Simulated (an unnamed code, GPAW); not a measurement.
## Optical response of a layer of PtSe2 (model structure)

Aim: how much light one layer of PtSe2 (model structure) absorbs, and at which energies. The cell was made here by substitution or stacking, whether or not such a phase is known. The cell is first relaxed with the unnamed code.

Program: GPAW 26.7.0. Level of theory: DFT, PBE, plane-wave PAW (GPAW data sets), scalar-relativistic, RPA, optical limit. Results are calculated unless marked as measured.

## (1) The starting structure

The cell holds 3 atoms: 1 Pt and 2 Se. Its edges and angles: a = 3.695 Å, b = 3.695 Å, c = 28.592 Å, α = 90.0°, β = 90.0°, γ = 120.0°. All Te replaced by Se in a single layer of Te2Pt. Vacuum lies along c. The height across the vacuum is the one that the program set for its solve, not the one typed.

## (2) Relaxation

The structure was built or cut out here, so it is relaxed before any spectrum is computed.

This step: DFT, PBE, plane-wave PAW, default files, scalar-relativistic, relaxation (unnamed code).

input.yaml reads:

```yaml
crystal:
  lattice:
    - [3.69465049, 0.0, 0.0]
    - [-1.84732524, 3.19966118, 0.0]
    - [0.0, 0.0, 18.6005]
  atoms:
    - { symbol: Pt, position: [0.33333333, 0.66666667, 0.5] }
    - { symbol: Se, position: [0.0, 0.0, 0.56440672] }
    - { symbol: Se, position: [0.66666667, 0.33333333, 0.43559328] }
  periodic: [true, true, false]
kpoints:
  mp_grid: { grid: [7, 7, 1] }
scf:
  occupations: { method: fermi_dirac, width: 0.05 }
hamiltonian:
  xc: pbe
output:
  forces: true
  stress: true
  write_density: true
  write_potential: true
  elf: true
  volumetric_format: npy
relax:
  f_tol: 0.02
  max_steps: 50
  cell: {}
```

The run is started by

```console
$ dft run input.yaml --threads 1 --pin off --max-ram 4096MiB --backend cpu --events-out ev --progress --plain --runs-dir out
```

Numbers of over 12 decimals in the logs are rounded to 6 here.

What it wrote:

```text
Warning: crystal.periodic: the lattice vector that does not repeat stood 0.000° off the slab's normal, 18.601 Å along it as the deck builds it. The run solves the slab on a vector along the normal, 28.592 Å long, with every atom where it was (on the deck's vector they left 16.20 Å outside them, and the widest stretch free of ions among them is 1.20 Å). A fractional position that the run reports is one of the run's ce [...]
crystal.periodic: the lattice vector that does not repeat stood 0.000° off the slab's normal, 18.601 Å along it as the deck builds it. The run solves the slab on a vector along the normal, 28.592 Å long, with every atom where it was (on the deck's vector they left 16.20 Å outside them, and the widest stretch free of ions among them is 1.20 Å). A fractional position that the run reports is one of the run's cell, which [...]
Engine: dft, x86_64-unknown-linux-gnu
Pseudopotentials: kind: paw
Pseudopotential: Pt, paw, valence charge 18, recommended cutoff 420 eV (normal), Pt.paw
Pseudopotential: Se, paw, valence charge 16, recommended cutoff 420 eV (normal), Se.paw
Functional definition: PBE
  parameter kappa = 0.804
  parameter beta = 0.066725
  exchange = pbe_x(kappa = kappa, mu = beta*pi^2/3)
  correlation = pbe_c(beta = beta)
Crystal: 3 atoms, lattice volume = 338.004 Å³
Basis set: ecut = 420 eV, 6611 PW (Γ), exchange–correlation on 50×50×384 points (8 copies of the dense FFT grid, shifted against one another)
Bands: 30, of which v1, the nominal top of the filled ones, is band 25 counted from 1 (24 counted from 0)
Symmetry: 12 space group operations
Space group: P-3m1 (ITA 164), of the structure as read, at distance tolerance 7.0e-5 Å
k-points: 8 of 49
Non-local potential: Pt, projectors of the file, l = 0: 3, l = 1: 2, l = 2: 2, l = 3: 1
Non-local potential: Se, projectors of the file, l = 0: 2, l = 1: 2, l = 2: 3, l = 3: 1
PAW form: soft (Blöchl's): semilocal exchange-correlation on the pseudo side does not see the compensation charge
PAW one-centre angular grid: Pt, 590 points (default); XC on 64 Gauss nodes
PAW one-centre angular grid: Se, 590 points (default); XC on 64 Gauss nodes
Initial density: superposition of atomic densities (neutral atoms: chi_scale 0, normalization atom), corrected by the library's trained network
Initial wavefunctions: pseudopotential atomic-orbital guess
Functional: x = pbe(κ = 0.804, μ = 0.219515), c = pbe(β = 0.066725)
SCF iter   1: F=—  HF=-23462.106991 eV  |F-HF|=—  |Δ(HF+E_count)|=         —  Δρ=1.38e-3  dr2=5.66e-3  ethr=1.77e-3  ⟨swp⟩=13.0  Hψ=1562  notcnv=0
preconditioner: auto → Resta (q_TF=auto, 1.984 Å⁻¹)  ε∞=1.9  [insulator: Δε(μ)=1.499 eV  Ē_g=9.888 eV  σ=0.050 eV  W_gap=1.00  n_scr=36 (ndim 8)  ℏωp=9.5 eV  f_vac=0.790  D(μ)=0.00/eV (n_scr^D=0)  ε∞_Penn≈1.9  vacuum switching on, ρ_ref=7.1e-3 e/Å³]
SCF iter   2: F=—  HF=-23462.102618 eV  |F-HF|=—  |Δ(HF+E_count)|=   4.37e-3  Δρ=6.13e-4  dr2=1.33e-3  ethr=1.13e-5  ⟨swp⟩=3.8  Hψ=690  notcnv=0  defer=3
SCF iter   3: F=—  HF=-23462.102705 eV  |F-HF|=—  |Δ(HF+E_count)|=   8.69e-5  Δρ=3.96e-4  dr2=7.00e-4  ethr=2.65e-6  ⟨swp⟩=3.0  Hψ=407  notcnv=0  defer=3
SCF iter   4: F=—  HF=-23462.102654 eV  |F-HF|=—  |Δ(HF+E_count)|=   5.12e-5  Δρ=7.88e-5  dr2=1.34e-5  ethr=1.40e-6  ⟨swp⟩=3.0  Hψ=383  notcnv=0  defer=3
SCF iter   5: F=—  HF=-23462.102827 eV  |F-HF|=—  |Δ(HF+E_count)|=   1.73e-4  Δρ=1.99e-5  dr2=7.73e-7  ethr=2.68e-8  ⟨swp⟩=4.4  Hψ=609  notcnv=0  defer=3
SCF iter   6: F=-23462.102828 eV  HF=-23462.102828 eV  |F-HF|=1.81e-8  |Δ(HF+E_count)|=   1.06e-6  Δρ=3.72e-6  dr2=4.03e-8  ethr=2.00e-10  ⟨swp⟩=16.0  Hψ=2278  notcnv=0
SCF 1 converged in 6 iterations: F = -23462.102828 eV  dr2 = 4.03e-8
  greatest PAW one-centre occupation: 1.000 electrons in one spin orbital (limit 2), on the Pt atom at site 0 (counted from 0), in its partial waves of l = 0
relax step   1: F+E_penalty+E_count = -23462.10282787 eV  Δ(F+E_penalty+E_count) = +0.000e0 eV  max|allowed force component| = 1.822e0 eV/Å  Δτ_max = 0.0000 Å  P = +6.940 N/m  Ω = 338.004 Å³  fix = [c, alpha, beta]  reactions: c +0.000 N/m  (6 SCF iters, dr2 threshold 1.00e-7 eV, accepted)
Crystal: 3 atoms, lattice volume = 343.356 Å³
Basis set: ecut = 420 eV, 6767 PW (Γ), exchange–correlation on 50×50×384 points (8 copies of the dense FFT grid, shifted against one another)
Initial density: handed on by an earlier stage of this run
Initial wavefunctions: those handed on with the density
iter 1 solved again at ethr=1.50e-4 eV; its pass at ethr=3.10e-3 eV (dr2=7.49e-2 eV) is discarded
SCF iter   1: F=—  HF=-23462.312078 eV  |F-HF|=—  |Δ(HF+E_count)|=         —  Δρ=5.63e-3  dr2=7.60e-2  ethr=1.50e-4  ⟨swp⟩=2.0  Hψ=1632  notcnv=0
preconditioner: auto → Resta (q_TF=auto, 1.979 Å⁻¹)  ε∞=2.1  [insulator: Δε(μ)=1.326 eV  Ē_g=9.111 eV  σ=0.050 eV  W_gap=1.00  n_scr=36 (ndim 8)  ℏωp=9.4 eV  f_vac=0.776  D(μ)=0.00/eV (n_scr^D=0)  ε∞_Penn≈2.1  vacuum switching on, ρ_ref=6.0e-3 e/Å³]
SCF iter   2: F=—  HF=-23462.304829 eV  |F-HF|=—  |Δ(HF+E_count)|=   7.25e-3  Δρ=3.36e-3  dr2=3.58e-2  ethr=1.50e-4  ⟨swp⟩=3.9  Hψ=510  notcnv=0
SCF iter   3: F=—  HF=-23462.303349 eV  |F-HF|=—  |Δ(HF+E_count)|=   1.48e-3  Δρ=1.97e-3  dr2=1.62e-2  ethr=7.17e-5  ⟨swp⟩=2.6  Hψ=387  notcnv=0  defer=1
SCF iter   4: F=—  HF=-23462.301649 eV  |F-HF|=—  |Δ(HF+E_count)|=   1.70e-3  Δρ=3.85e-4  dr2=4.12e-4  ethr=3.24e-5  ⟨swp⟩=3.0  Hψ=431  notcnv=0  defer=1
SCF iter   5: F=—  HF=-23462.301692 eV  |F-HF|=—  |Δ(HF+E_count)|=   4.30e-5  Δρ=9.31e-5  dr2=2.98e-5  ethr=8.24e-7  ⟨swp⟩=3.1  Hψ=418  notcnv=0  defer=1
SCF iter   6: F=—  HF=-23462.301809 eV  |F-HF|=—  |Δ(HF+E_count)|=   1.17e-4  Δρ=1.89e-5  dr2=1.56e-6  ethr=5.97e-8  ⟨swp⟩=3.0  Hψ=396  notcnv=0  defer=1
SCF iter   7: F=-23462.301810 eV  HF=-23462.301810 eV  |F-HF|=1.08e-7  |Δ(HF+E_count)|=   1.01e-6  Δρ=5.62e-6  dr2=1.00e-7  ethr=6.00e-10  ⟨swp⟩=15.2  Hψ=2220  notcnv=0
SCF 2 converged in 7 iterations: F = -23462.301810 eV  dr2 = 1.00e-7
relax step   2: F+E_penalty+E_count = -23462.30181023 eV  Δ(F+E_penalty+E_count) = -1.990e-1 eV  max|allowed force component| = 7.770e-1 eV/Å  Δτ_max = 0.1964 Å  P = -1.491 N/m  Ω = 343.356 Å³  energy of the carried Pulay correction = -2.098e-4 eV  fix = [c, alpha, beta]  reactions: c -0.000 N/m  (7 SCF iters, dr2 threshold 3.00e-7 eV, accepted)
Crystal: 3 atoms, lattice volume = 347.658 Å³
Basis set: ecut = 420 eV, 6815 PW (Γ), exchange–correlation on 50×50×384 points (8 copies of the dense FFT grid, shifted against one another)
iter 1 solved again at ethr=1.85e-5 eV; its pass at ethr=3.10e-3 eV (dr2=9.24e-3 eV) is discarded
SCF iter   1: F=—  HF=-23462.362793 eV  |F-HF|=—  |Δ(HF+E_count)|=         —  Δρ=2.21e-3  dr2=7.96e-3  ethr=1.85e-5  ⟨swp⟩=3.1  Hψ=1525  notcnv=0
preconditioner: auto → Resta (q_TF=auto, 1.975 Å⁻¹)  ε∞=2.0  [insulator: Δε(μ)=1.512 eV  Ē_g=9.259 eV  σ=0.050 eV  W_gap=1.00  n_scr=34 (ndim 8)  ℏωp=9.3 eV  f_vac=0.783  D(μ)=0.00/eV (n_scr^D=0)  ε∞_Penn≈2.0  vacuum switching on, ρ_ref=6.2e-3 e/Å³]
SCF iter   2: F=—  HF=-23462.361603 eV  |F-HF|=—  |Δ(HF+E_count)|=   1.19e-3  Δρ=1.07e-3  dr2=1.59e-3  ethr=1.59e-5  ⟨swp⟩=2.2  Hψ=364  notcnv=0
SCF iter   3: F=—  HF=-23462.361636 eV  |F-HF|=—  |Δ(HF+E_count)|=   3.33e-5  Δρ=2.56e-4  dr2=4.35e-4  ethr=3.17e-6  ⟨swp⟩=2.9  Hψ=389  notcnv=0
SCF iter   4: F=—  HF=-23462.361592 eV  |F-HF|=—  |Δ(HF+E_count)|=   4.37e-5  Δρ=1.74e-4  dr2=1.71e-4  ethr=8.70e-7  ⟨swp⟩=3.9  Hψ=542  notcnv=0
SCF iter   5: F=—  HF=-23462.361711 eV  |F-HF|=—  |Δ(HF+E_count)|=   1.19e-4  Δρ=3.53e-5  dr2=4.50e-6  ethr=3.43e-7  ⟨swp⟩=2.4  Hψ=313  notcnv=0
SCF iter   6: F=—  HF=-23462.361712 eV  |F-HF|=—  |Δ(HF+E_count)|=   5.60e-7  Δρ=9.97e-6  dr2=5.42e-7  ethr=9.00e-9  ⟨swp⟩=3.5  Hψ=442  notcnv=0
SCF iter   7: F=-23462.361712 eV  HF=-23462.361712 eV  |F-HF|=1.44e-8  |Δ(HF+E_count)|=   1.79e-7  Δρ=1.94e-6  dr2=1.24e-8  ethr=6.00e-10  ⟨swp⟩=14.2  Hψ=2136  notcnv=0
SCF 3 converged in 7 iterations: F = -23462.361712 eV  dr2 = 1.24e-8
relax step   3: F+E_penalty+E_count = -23462.36171197 eV  Δ(F+E_penalty+E_count) = -5.990e-2 eV  max|allowed force component| = 9.744e-2 eV/Å  Δτ_max = 0.0772 Å  P = -0.244 N/m  Ω = 347.658 Å³  energy of the carried Pulay correction = -3.760e-4 eV  fix = [c, alpha, beta]  reactions: c -0.000 N/m  (7 SCF iters, dr2 threshold 3.00e-7 eV, accepted)
[...]
relax step   4: F+E_penalty+E_count = -23462.36255495 eV  Δ(F+E_penalty+E_count) = -8.430e-4 eV  max|allowed force component| = 4.463e-3 eV/Å  Δτ_max = 0.0099 Å  P = -0.001 N/m  Ω = 347.915 Å³  energy of the carried Pulay correction = -3.858e-4 eV  fix = [c, alpha, beta]  reactions: c -0.000 N/m  (5 SCF iters, dr2 threshold 3.00e-7 eV, accepted)
Basis set: ecut = 420 eV, 6815 PW (Γ), exchange–correlation on 54×54×384 points (8 copies of the dense FFT grid, shifted against one another)
Initial wavefunctions: pseudopotential atomic-orbital guess (no wavefunctions were taken with the density)
iter 1 solved again at ethr=5.71e-7 eV; its pass at ethr=3.10e-3 eV (dr2=2.85e-4 eV) is discarded
SCF iter   1: F=—  HF=-23462.352006 eV  |F-HF|=—  |Δ(HF+E_count)|=         —  Δρ=2.45e-4  dr2=6.59e-6  ethr=5.71e-7  ⟨swp⟩=5.9  Hψ=2338  notcnv=0
preconditioner: auto → Resta (q_TF=auto, 1.975 Å⁻¹)  ε∞=2.0  [insulator: Δε(μ)=1.533 eV  Ē_g=9.263 eV  σ=0.050 eV  W_gap=1.00  n_scr=34 (ndim 8)  ℏωp=9.3 eV  f_vac=0.783  D(μ)=0.00/eV (n_scr^D=0)  ε∞_Penn≈2.0  vacuum switching on, ρ_ref=6.2e-3 e/Å³]
SCF iter   2: F=—  HF=-23462.358811 eV  |F-HF|=—  |Δ(HF+E_count)|=   6.80e-3  Δρ=1.23e-4  dr2=1.29e-6  ethr=1.32e-8  ⟨swp⟩=4.1  Hψ=587  notcnv=0
SCF iter   3: F=—  HF=-23462.362367 eV  |F-HF|=—  |Δ(HF+E_count)|=   3.56e-3  Δρ=3.28e-5  dr2=3.90e-7  ethr=2.59e-9  ⟨swp⟩=4.2  Hψ=533  notcnv=0
SCF iter   4: F=—  HF=-23462.362820 eV  |F-HF|=—  |Δ(HF+E_count)|=   4.53e-4  Δρ=1.23e-5  dr2=5.18e-7  ethr=7.79e-10  ⟨swp⟩=3.5  Hψ=559  notcnv=0
SCF iter   5: F=—  HF=-23462.362886 eV  |F-HF|=—  |Δ(HF+E_count)|=   6.64e-5  Δρ=2.15e-6  dr2=1.27e-8  ethr=7.79e-10  ⟨swp⟩=3.2  Hψ=416  notcnv=0
SCF iter   6: F=—  HF=-23462.362892 eV  |F-HF|=—  |Δ(HF+E_count)|=   6.23e-6  Δρ=4.80e-7  dr2=6.00e-10  ethr=2.54e-11  ⟨swp⟩=3.5  Hψ=419  notcnv=0
SCF iter   7: F=—  HF=-23462.362893 eV  |F-HF|=—  |Δ(HF+E_count)|=   5.58e-7  Δρ=9.75e-8  dr2=7.81e-11  ethr=1.20e-12  ⟨swp⟩=3.8  Hψ=457  notcnv=0
SCF iter   8: F=-23462.362893 eV  HF=-23462.362893 eV  |F-HF|=1.09e-10  |Δ(HF+E_count)|=   8.80e-9  Δρ=2.60e-8  dr2=3.24e-12  ethr=1.00e-12  ⟨swp⟩=15.0  Hψ=1640  notcnv=0
SCF 5 converged in 8 iterations: F = -23462.362893 eV  dr2 = 3.24e-12
relax step   5: F+E_penalty+E_count = -23462.36289267 eV  Δ(F+E_penalty+E_count) = -3.377e-4 eV  max|allowed force component| = 4.293e-3 eV/Å  Δτ_max = 0.0000 Å  P = -0.004 N/m  Ω = 347.915 Å³  fix = [c, alpha, beta]  reactions: c -0.000 N/m  stress off target by 4.11e-3 N/m on what of the cell is left free  SCF on the basis re-selected at this cell (its energy is not comparable with the rows above)  (8 SCF iters)
basis re-selected at this cell: Δ(F+E_penalty+E_count) = -3.377e-4 eV, ΔP = -0.003 N/m vs the last step (what re-selecting the basis moved, of the pressure what is left beyond the Pulay correction that the steps carried, after the strain that the cell walked since its last selection, with what the two solves' SCF thresholds leave and, on support functions, any second-order correction that the steps lacked; it is no measure of the basis error at this ecutwfc). The dense FFT grid was sized anew with the basis: this SCF ran on 27×27×192 points, the steps before it on 25×25×192, so part of this shift can come from that change (see relax.cell in the input reference). [rest of the remark cut]
SCF converged after 8 iterations
Free energy (F): -23462.362893 eV
Harris-Foulkes:  -23462.362893 eV  (|F-HF|=1.09e-10)
Internal energy: -23462.362893 eV  (E = F + TS)
E sigma→0 (E₀):  -23462.362893 eV
Entropy (-TS):   -0.000000 eV (-0.000 meV/atom)
Fermi energy:    -4.952596 eV
--- Per-component energies (eV) ---
  E_band       = -1846.677728
  E_kinetic    = 872.320267
  E_local      = -115050.747454  (includes V_loc(G=0)·N_el)
  E_nonlocal   = -990.859401
  E_hartree    = 56836.873740
  E_xc         = -469.370377
  E_vxc        = -498.060973  (∫ρ·V_xc dr)
  E_paw        = -13277.746801  (= ΣΔE_a)
  E_vpaw       = 146.923348  (= ΣTr[D̂ρ^β])
  E_aug_tail   = -0.001001  (compensation charges beyond the density's cutoff)
  E_ewald      = 48617.168133
  E_smearing   = -0.000000  (= −TS)
  E_closure    = 0.000000  (closes the sum)
  Σ components = -23462.362893   (vs F -23462.362893, Δ=0.00e0)
--- Forces (eV/Å), atoms counted from 1 ---
  atom   1  Pt     0.00000000    -0.00000000     0.00000000
  atom   2  Se     0.00000000    -0.00000000     0.00429253
  atom   3  Se    -0.00000000     0.00000000    -0.00429253
  max |Σ_I F_I| component: 2.31e-18 eV/Å
--- 2D stress c σ (N/m, compression-positive) ---
       -0.004111       0.000000      -0.000000
       -0.000000      -0.004111      -0.000000
       -0.000000      -0.000000      -0.000000
  P = ½ c Tr σ = -0.0041 N/m
--- Band table (eV; the first three rows and the last of 8) ---
  k-point 0: bands = [... 21 lower, -6.9137, -6.2792, -5.7360, -5.7360, -2.7763, -2.7763, -1.2066, -0.4566, ... 1 higher]
  k-point 1: bands = [... 21 lower, -7.5069, -5.9639, -5.8417, -5.7697, -3.8539, -3.0317, -0.5520, -0.1394, ... 1 higher]
  k-point 2: bands = [... 21 lower, -7.9295, -6.5966, -6.2739, -6.0364, -4.1968, -3.1621, -0.4561, 0.5077, ... 1 higher]
  k-point 7: bands = [... 21 lower, -8.0693, -7.8015, -6.9502, -6.3822, -4.1018, -3.6370, 0.3362, 1.6719, ... 1 higher]
  the weakly bound empty levels are not read free of the cell's end (no_gap_told)
--- Relaxed structure (4 steps of the walk, 4 accepted, 1 SCFs on fresh bases) ---
  F+E_penalty+E_count = -23462.36289267 eV   max|allowed force component| = 4.293e-3 eV/Å   (the final SCF, on the basis selected at the relaxed cell)
  cell:  # Å, volume = 347.9148 Å³
    - [3.748426, -2.9287680415582445e-9, 0]
    - [-1.874213, 3.246232, 0]
    - [0, 0, 28.59198878144]
  atoms:
    - { symbol: Pt, position: [0.333333, 0.666667, 0.325275] }
    - { symbol: Se, position: [1.2650778414411826e-18, -4.630506277322535e-19, 0.371000] }
    - { symbol: Se, position: [0.666667, 0.333333, 0.279549] }
```

Run time: 35 s. Hardware: 1 thread of Intel Xeon 6975P-C (Granite Rapids), shared host; peak memory 0.6 GiB.

With the open boundary the program solves in a cell lengthened to 28.6 Å along the normal; volumes below are of that cell.

The steps of the relaxation:

```
step  energy less that of the first step (eV)  largest force component (eV/Å)  volume (Å³)
   1                                   0.0000                          1.8225       338.00
   2                                  -0.1990                          0.7770       343.36
   3                                  -0.2589                          0.0974       347.66
   4                                  -0.2597                          0.0045       347.91
  5*                                  -0.2601                          0.0043       347.91
```

Relaxation steps marked * repeat the geometry before them on a plane-wave basis chosen anew for their cell, so energy and pressure can jump there.

Forces are held to the 12 operations that the run works with; a distortion that breaks them can't arise in this run.

```
cell as run  before  after  change
      a (Å)   3.695  3.748  +1.5 %
      b (Å)   3.695  3.748  +1.5 %
```

The atoms that moved most (Å, along periodic axes as changes of fractional coordinates times the final cell, across vacuum about the mean position):

```
atom     dx     dy      dz  length
 Se2  0.000  0.000   0.109   0.109
 Se3  0.000  0.000  -0.109   0.109
```

Final coordinates:

```xyz
3
Lattice="3.7484 0.0000 0.0000 -1.8742 3.2462 0.0000 0.0000 0.0000 28.5920" Properties=species:S:1:pos:R:3
Pt    0.0000    2.1642    9.3003
Se    0.0000    0.0000   10.6076
Se    1.8742    1.0821    7.9929
```

The relaxation ends with a largest force component of 0.0043 eV/Å.

(Continued in part 2 of 2.)

[Machine, clock and banner lines and Python warnings are left out of the logs.]

[Logs are printed without paths, hosts, clocks, repeated set-up lines and the standing remarks that a program may print on its own settings, such as how far it seeks lower states.]

[Hosts, paths, dates, database ids (printed as entryN), source tags and the programs' standing remarks are cut or masked in the printed files.]
